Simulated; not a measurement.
In doubt: one-shot GW on d or f shells is unsure (in some of the runs), so the values of those runs are not to be relied on.

System: CuCl (Nantokite).

The database entry behind the starting cell differs from later determinations by our own check (0.1 to 0.3 % short, probably kX units), so it need not match the best structure at ambient conditions.

```
Cu Cl
1.0
     0.00000    2.70285    2.70285
     2.70285    0.00000    2.70285
     2.70285    2.70285    0.00000
Cu Cl
1 1
Cartesian
  0.0000 0.0000 0.0000
  1.3514 1.3514 1.3514
```

The cell and positions come from the Crystallography Open Database and are kept as given unless a step says otherwise.

Gaps computed with an electronic-structure code without a self-energy: LDA 0.40 eV, PBE 0.54 eV, HSE06 2.36 eV and DDH-PBE0 2.45 eV. The mean ε∞ by PBE perturbation theory is 5.26.

Q: What gap should G0W0 on PBE give (6×6×6 mesh, 253 empty bands, screening to 200 eV, PAW set soft_1 files)?

About 1.61 eV: on its mesh the run moves the gap from 0.54 eV by +1.07 eV. Among the scalar-relativistic levels given, HSE06 is nearest (+0.75 eV). One-shot corrections scale roughly with one over ε∞, here 0.19. Bands and cutoff are finite, so the gap is not at the basis limit. The miss can reach some tenths of an eV and take either sign; the mesh is an error of its own. The 6×6×6 mesh is coarse for this cell (its supercell is 23 Å along the shortest edge). The RPA ε∞ on it, from the PBE start, is 7.16; such meshes misread the long-range screening, most where the gap is narrow. A d shell, filled or nearly so, lies near the gap. One-shot GW converges very slowly in bands there, not always from below, and on a semilocal start the gap tends to come out low; starts rich in exact exchange can overshoot instead. The program marks a band-edge row as in doubt, so the gap is less sure than its digits.

Wall times in the study that this comes from, which may hold more runs than are used here (CuCl, 2 atoms, cutoff 420 eV), all on 1 × NVIDIA H100 80GB HBM3 (shared by up to 6 runs) with 3 threads of AMD EPYC 7R13 (Zen 3), shared host:

| run | level | k-mesh | empty bands | screening cutoff | frequencies | wall time |
| --- | --- | --- | --- | --- | --- | --- |
| SCF and bands | PBE | 8×8×8 | – | – | – | 6.5 s |
| G0W0 | PBE | 6×6×6 | 253 | 200 eV | contour deformation | 24 s |
| SCF and bands | HSE06 | 6×6×6 | – | – | – | 24 s |
| dielectric response | PBE | 6×6×6 | – | – | – | 21 s |
| SCF and bands | LDA | 8×8×8 | – | – | – | 8.5 s |
| SCF and bands | dielectric-dependent PBE0 | 6×6×6 | – | – | – | 34 s |

[Paths, hosts, dates, memory and timing lines, banners, echoed tables and standing remarks are left out of the program output.]

[Logs are printed without paths, hosts, clocks, repeated set-up lines and the standing remarks that a program may print on its own settings, such as how far it seeks lower states.]

[Runs of the session that timed out or met a known fault of the program may be left out.]

[Cells called generated may have been cut or substituted from an entry of the Crystallography Open Database or the Materials Project.]

[Hosts, paths, dates, database ids (printed as entryN), source tags and the programs' standing remarks are cut or masked in the printed files.]
